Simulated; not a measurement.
# SiO2 (P3_221): Si_i (6-fold void), q = 0, part 2 of 2

Aim: the structure, spin and electronic states of Si_i (6-fold void) in SiO2 (P3_221) with charge 0. The model is a cell of 72 host atoms with 1 Si put in.

Plane-wave PAW DFT, PBEsol; relaxation and single points of a defect supercell.

So far. Step 2 (Relaxing the atoms, PBEsol): Among the atoms that came to bonding distance: Si47–Si73 2.40 Å (from 2.85).

### 3. Single point

Level of this step: plane-wave PAW DFT, PBEsol; single point of a neutral defect supercell on the structure relaxed with PBEsol; PAW set soft_1.

The relaxed structure is kept and the sampling changed to a 2×2×2 shifted mesh. This run also reports how far each state near the gap is spread.

The sampling is now a 2×2×2 shifted mesh.

The input, q0.point/input.yaml:

```yaml
crystal:
  checkpoint: "../q0.relax.run"
  host: checkpoint
basis:
  ecutwfc: 420
  xc_grid: 2
hamiltonian:
  xc: pbesol
  pseudopotentials: { kind: paw, paw: { folder: soft_1 }, xc_functional: pbe }
kpoints:
  mp_grid: { grid: [2, 2, 2], shift: [0.5, 0.5, 0.5] }
scf:
  occupations: { method: fermi_dirac, width: 0.01 }
  max_iter: 100
output:
  forces: true
  eigenvalues: true
  charged_corrections:
    epsilon: [2.49, 2.49, 2.52]
    static_epsilon: [4.63, 4.63, 4.85]
    defect_position: [0.462931, 0.173328, 0.405135]
  eigenstates: { localisation: true }
  populations: true
  band_densities: [{ bands: [v1, v1] }, { bands: [c1, c1] }]
  write_density: true
  write_potential: true
  volumetric_format: npy
checkpoint:
  read: "../q0.relax.run"
  write: "../q0.point.run"
  compress: false
  write_wavefunctions: false
  write_every: 100000
```

Started as:

```sh
$ dft run input.yaml --threads 4 --pin off --max-ram 7536MiB --backend cpu --events-out ev --progress --plain --runs-dir out
```

Numbers of over 12 decimals in the logs are rounded to 6 here.

The log of the run:

```text
[...]
crystal.checkpoint: the structure is that of <dir>, a `relax` run, at its step 12: its result, under pbesol at a charge of 0 e; 73 atoms read, 0 with a starting moment; crystal.structure_sha256 for this input is
[...]
Crystal: 73 atoms, lattice volume = 923.038 Å³
Basis set: ecut = 420 eV, 18049 PW (Γ), exchange–correlation on 144×144×150 points (8 copies of the dense FFT grid, shifted against one another)
Bands: 267, of which v1, the nominal top of the filled ones, is band 194 counted from 1 (193 counted from 0)
Symmetry: 1 space group operations
[...]
k-points: 4 of 8 (time reversal used)
[...]
Stability of the state it starts from, as read at its close in the unpolarized treatment: not read negative (Ritz values of 1 − χ₀K, real part plus size of imaginary part, from 1.0 to 1.3, by its mixing steps under no symmetry)
[...]
iter 1 solved again at ethr=4.44e-7 eV; its pass at ethr=3.10e-3 eV (dr2=1.72e-3 eV) is discarded
[...]
SCF iter   5: F=-42534.937900 eV  HF=-42534.937900 eV  |F-HF|=3.60e-8  |Δ(HF+E_count)|=   1.76e-7  Δρ=3.48e-6  dr2=8.65e-8  ethr=2.58e-11  ⟨swp⟩=13.5  Hψ=8368  notcnv=0
SCF 1 converged in 5 iterations: F = -42534.937900 eV  dr2 = 8.65e-8
[...]
SCF converged after 5 iterations
Free energy (F): -42534.937900 eV
[...]
Internal energy: -42534.937900 eV  (E = F + TS)
E sigma→0 (E₀):  -42534.937900 eV
Fermi energy:    6.786380 eV
[...]
--- Forces (eV/Å), atoms counted from 1 ---
  atom   1  Si     0.00155323    -0.00613343     0.00490946
  atom   2  Si    -0.00140494    -0.00146494     0.00542239
  atom   3  Si    -0.00725298    -0.00079320    -0.01147253
  [... 3 atoms left out ...]
  atom   7  O     -0.00507634     0.00329839     0.00829868
  [... 1 atom left out ...]
  atom   9  O      0.00366966    -0.00055635    -0.02205261
  [... 1 atom left out ...]
  atom  11  Si    -0.00041612    -0.01601627     0.00325053
  [... 5 atoms left out ...]
  atom  17  O      0.00206488     0.00359669    -0.00464014
  [... 5 atoms left out ...]
  atom  23  O      0.01152712    -0.02461868     0.01662062
  [... 13 atoms left out ...]
  atom  37  Si    -0.01392434    -0.02274251     0.01091573
  [... 2 atoms left out ...]
  atom  40  O     -0.00247930     0.01004355     0.01145303
  [... 6 atoms left out ...]
  atom  47  Si    -0.00273645     0.00763630    -0.00192652
  [... 25 atoms left out ...]
  atom  73  Si    -0.01227448     0.00598485     0.00110275
  max |Σ_I F_I| component: 1.02e-4 eV/Å
--- Band table (eV) ---
[...]
[... further k-points left out ...]
--- Löwdin populations: 73 sites ---
  site symbol       q [e]
     0     Si      2.2941
     1     Si      2.2982
     2     Si      2.5299
  [... 3 atoms left out ...]
     6      O      6.7210
  [... 1 atom left out ...]
     8      O      6.7269
  [... 1 atom left out ...]
    10     Si      2.3232
  [... 5 atoms left out ...]
    16      O      6.6706
  [... 5 atoms left out ...]
    22      O      6.7490
  [... 13 atoms left out ...]
    36     Si      2.3252
  [... 2 atoms left out ...]
    39      O      6.6704
  [... 6 atoms left out ...]
    46     Si      2.5314
  [... 25 atoms left out ...]
    72     Si      3.5633
  spilling = 0.013869 (of n_electrons = 388.000000)
--- Band densities, each state counted as filled ---
  window                                       electrons  max residual (eV)  cut levels
  bands: [v1, v1]                               2.000000             3.5e-9           0
  bands: [c1, c1]                               2.000000             2.8e-4           0
```

It took 79 s on 4 threads of Intel Xeon Platinum 8259CL at 2.50GHz (Skylake/Cascade Lake), shared host; peak memory 4.3 GiB.

Reading the cycles: dr2 is the Hartree energy of the density residual (eV), the measure of convergence; HF is the Harris–Foulkes estimate of the energy, which meets the free energy F at convergence.

Under PBEsol at a 2×2×2 shifted mesh the largest force component on this structure is 0.02 eV/Å.

States next to the filling edge at the first k-point, on the run's own zero (eigenstates.tsv). The participation number counts the atoms that a state is spread over, of 73; bands count from 0.

| spin | band | energy (eV) | occupation | participation | largest share on | share |
| --- | --- | --- | --- | --- | --- | --- |
| both | 188 | 2.476 | 2.00 | 19.8 | O22 | 0.14 |
| both | 189 | 2.526 | 2.00 | 24.6 | O53 | 0.11 |
| both | 190 | 2.663 | 2.00 | 9.7 | O53 | 0.23 |
| both | 191 | 2.720 | 2.00 | 9.3 | O22 | 0.23 |
| both | 192 | 3.590 | 2.00 | 7.1 | Si73 | 0.30 |
| both | 193 | 5.415 | 2.00 | 6.2 | Si73 | 0.35 |
| both | 194 | 8.175 | 0.00 | 5.9 | Si73 | 0.38 |
| both | 195 | 8.772 | 0.00 | 9.1 | Si73 | 0.29 |
| both | 196 | 9.163 | 0.00 | 67.4 | Si73 | 0.03 |
| both | 197 | 9.778 | 0.00 | 56.6 | O27 | 0.03 |
| both | 198 | 9.884 | 0.00 | 48.9 | Si73 | 0.04 |

Under PBEsol at the first k-point of a 2×2×2 shifted mesh, the highest filled state is spread over 6 of 73 atoms, and the lowest empty one, 2.76 eV above it, is spread over 6 of 73 atoms.

Löwdin populations of the atoms near the centre, and their excess over far atoms of the same element, which can also hold differences between inequivalent host sites (the log counts sites from 0):

| atom | distance from the centre (Å) | electrons | excess |
| --- | --- | --- | --- |
| Si73 | 0.35 | 3.563 | 1.264 |
| O17 | 2.00 | 6.671 | -0.070 |
| O40 | 2.03 | 6.670 | -0.070 |
| Si3 | 2.05 | 2.530 | 0.230 |
| O23 | 2.40 | 6.749 | 0.008 |
| O9 | 2.55 | 6.727 | -0.014 |
| O7 | 2.66 | 6.721 | -0.020 |
| Si47 | 2.71 | 2.531 | 0.232 |

Smooth density of the highest filled band in the bc plane at fractional x = 0.463, through the centre, with atoms of O and Si within 0.45 Å of it.

Values in units of 1e-2 Å⁻³, 13 rows by 16 columns, each cell a mean:
```
0.0 0.0 0.0 0.0 0.0 0.0 0.0 0.0 0.0 0.0 0.0 0.0 0.0 0.0 0.0 0.0
0.0 0.0 0.0 0.0 0.0 0.0 0.0 0.0 0.0 0.0 0.0 0.0 0.0 0.0 0.0 0.0
0.0 0.0 0.0 0.0 0.0 0.0 0.0 0.0 0.0 0.0 0.0 0.0 0.0 0.0 0.0 0.0
0.0 0.0 0.0 0.0 0.0 0.0 0.0 0.0 0.0 0.0 0.0 0.0 0.0 0.0 0.0 0.0
0.0 0.0 0.0 0.1 0.4 0.3 0.0 0.0 0.0 0.0 0.0 0.0 0.0 0.0 0.0 0.0
0.0 0.1 0.2 0.1 1.2 1.4 0.1 0.0 0.0 0.0 0.0 0.0 0.0 0.0 0.0 0.0
0.1 0.2 0.5 0.5 0.2 0.2 0.0 0.0 0.0 0.0 0.0 0.0 0.0 0.0 0.0 0.0
0.1 2.0 6.5 6.3 2.3 0.3 0.0 0.0 0.0 0.0 0.0 0.0 0.0 0.0 0.0 0.0
0.4 3.1 9.2 8.7 2.6 0.2 0.0 0.0 0.0 0.0 0.0 0.0 0.0 0.0 0.0 0.0
0.1 0.3 0.6 0.6 0.2 0.1 0.0 0.0 0.0 0.0 0.0 0.0 0.0 0.0 0.0 0.0
0.0 0.0 0.2 0.2 0.2 0.1 0.0 0.0 0.0 0.0 0.0 0.0 0.0 0.0 0.0 0.0
0.0 0.1 0.1 0.1 0.0 0.2 0.2 0.0 0.0 0.0 0.0 0.0 0.0 0.0 0.0 0.0
0.0 0.0 0.0 0.0 0.0 0.2 0.2 0.0 0.0 0.0 0.0 0.0 0.0 0.0 0.0 0.0
```
Columns run along b (9.9 Å), rows up along c (10.9 Å). Atoms in or near the plane, at fractional coordinates: O at (0.32, 0.06), O at (0.27, 0.55), O at (0.79, 0.06), O at (0.79, 0.56), Si at (0.23, 0.15), Si at (0.24, 0.68), Si at (0.73, 0.17), Si at (0.73, 0.66), Si at (0.20, 0.42).

Smooth density of the lowest empty band in the bc plane at fractional x = 0.463, through the centre, with atoms of O and Si within 0.45 Å of it.

Ten steps, logarithmic in the rise over the least value, from '0' (0.00 Å⁻³) to '9' (0.19 Å⁻³), each cell a mean:
```
0000000000000000000000000000
0000000000000000000000000000
0000000000000000000000000000
0000000000000000000000000000
0000000000000000000000000000
0000001110000000000000000000
0000002442100000000000000000
0000004564310000000000000000
0011003554210000000000000000
1223211222100000000000000001
3445434798410000000000110012
4567643687300000000000000013
5788745764321000000000000023
6899758997642100000000000124
6788669997642100000000000124
5677537775432100000000000123
4555413322111000000000000012
2333200111010000000000000001
0111001333210000000000000000
0000001343210000000000000000
0000011121000000000000000000
0000000035410000000000000000
0000000035410000000000000000
0000000000000000000000000000
```
Columns run along b (9.9 Å), rows up along c (10.9 Å). Atoms in or near the plane, at fractional coordinates: O at (0.32, 0.06), O at (0.27, 0.55), O at (0.79, 0.06), O at (0.79, 0.56), Si at (0.23, 0.15), Si at (0.24, 0.68), Si at (0.73, 0.17), Si at (0.73, 0.66), Si at (0.20, 0.42).

Valence density in the bc plane at fractional x = 0.463, through the centre, with atoms of O and Si within 0.45 Å of it. It is the smooth field of the valence electrons, not physical close to the nuclei.

Ten steps, logarithmic in the rise over the least value, from '0' (0.0 e/Å³) to '9' (6.1 e/Å³), each cell a mean:
```
0000001233321000000012332100
0000000011100000000000000000
0000000000000000000000000000
0001100122210000000001111000
0123322234321000122122332100
1245543344421002344333432100
1346654343320012455433332100
0234543332100002345433331000
0122334554210001233335543100
0001235776420000122357875310
0001236898520000011357996310
0012235787420000000136775310
0123334554210000000013332100
1134333321100000000000110000
0134443321000000000000000000
0123444332100000000011221000
0012333333200001122223332100
0012233343200002344333432100
0123443332100012455433332100
0123443333210002344433331000
0123333455431001233335553200
0012334678752000112357886310
0001123689963100001247997410
0000012468752000000135775310
```
Columns run along b (9.9 Å), rows up along c (10.9 Å). Atoms in or near the plane, at fractional coordinates: O at (0.32, 0.06), O at (0.27, 0.55), O at (0.79, 0.06), O at (0.79, 0.56), Si at (0.23, 0.15), Si at (0.24, 0.68), Si at (0.73, 0.17), Si at (0.73, 0.66), Si at (0.20, 0.42).

### 4. What came out

| Item | Value |
| --- | --- |
| charge | 0 |
| total moment | none, the run has no spin polarisation |
| energy gained in the first finished relaxation of this state as set up | 6.38 eV, from the start as set up |
| largest displacement from the places given at the start | 0.44 Å |
| neighbours of Si73 | O 1.94, O 1.94, Si 2.40, Si 2.40, O 2.67, O 2.67 Å |
| highest filled state at the first k-point | spread over 6 of 73 atoms |
| lowest empty state at the first k-point | 2.76 eV above it, spread over 6 of 73 atoms |

At charge 0 the cell relaxes by 6.38 eV from its start (a figure that depends in part on that start) in its first finished relaxation; after the last one (PBEsol) atoms stand up to 0.44 Å from the places given at the start; at the first k-point the highest filled state is spread over 6 of 73 atoms and the lowest empty one lies 2.76 eV above it. The energy fell by 6.383 eV from the randomly displaced start; against the sites as typed, O9 ends farthest off, by 0.44 Å, once the mean shift is taken out. Keep in mind: PBEsol makes the gap too small and tends to spread out bound carriers.

[Logs are printed without paths, hosts, clocks, repeated set-up lines and the standing remarks that a program may print on its own settings, such as how far it seeks lower states.]

[Hosts, paths, dates, database ids (printed as entryN), source tags and the programs' standing remarks are cut or masked in the printed files.]

[A defect's name tells the site on which it was built; relaxed atoms can leave that site.]

[For some hosts the program warned that the k-mesh of the response run may be too coarse for force constants and the static dielectric constant; such warnings are not shown here.]
